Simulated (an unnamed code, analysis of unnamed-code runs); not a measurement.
Vibrations at O_i in MgO (Fm-3m). The cell holds 55 atoms: 27 Mg and 28 O. Its edges and angles: a = 8.941 Å, b = 8.941 Å, c = 8.941 Å, α = 60.0°, β = 60.0°, γ = 60.0°. It derives from MgO (space group Fm-3m). Nearest the centre at fractional (0.250, 0.250, 0.917): O55 at 0.01 Å, Mg7 at 1.83 Å, Mg25 at 1.83 Å, Mg19 at 1.83 Å, Mg29 at 1.84 Å, O2 at 2.25 Å, O12 at 2.25 Å, O6 at 2.26 Å. The cell carries charge −2. The calculation used plane-wave PAW DFT, PBEsol; finite-displacement force constants among the atoms nearest to a defect, the others at rest; PAW set soft_1 in the unnamed code, with cutoff 420 eV, 1×1×1 k-mesh, smearing width 0.01 eV, host energy dense -1237.94 eV/atom, host miss at planned k 0.047773 eV/atom, planned k 1x1x1 Gamma-centred, sites displaced 9, PAW set soft 1, cell from the host's, relaxed in a run of its own. The atoms displaced is 9. The highest modes are 820 (2 modes), 819, 625, 538 (3 modes) cm⁻¹ and the highest mode lies on are O55, share 0.66. It took 1 run, 2.5 min in all on 4 threads of Arm Neoverse V2, shared host (the runs of this entry). The highest mode among the displaced atoms lies at 820 cm⁻¹, with a share of 0.66 on O55. More than 3 % above the host's highest zone-centre mode (692 cm⁻¹, from a linear-response run of the host's unit cell, which may be at another functional or a lower cutoff, so it is good to some per cent) lie 820 cm⁻¹ (2 modes, O55), 819 cm⁻¹ (O55). A mode above the host's spectrum can't spread into the crystal, and holding atoms can only lower the highest mode, so that one is local unless the host has higher modes off the zone centre. The cell carries charge −2 in a uniform background. One k-point samples the zone, so gaps and level spacings can miss the band edges. Limits: harmonic modes at zero temperature, the far atoms held, one cell of 55 atoms sampled at the zone centre, and PBEsol's own bond lengths, which move frequencies by a few per cent.

[Hosts, paths, dates, database ids (printed as entryN), source tags and the programs' standing remarks are cut or masked in the printed files.]
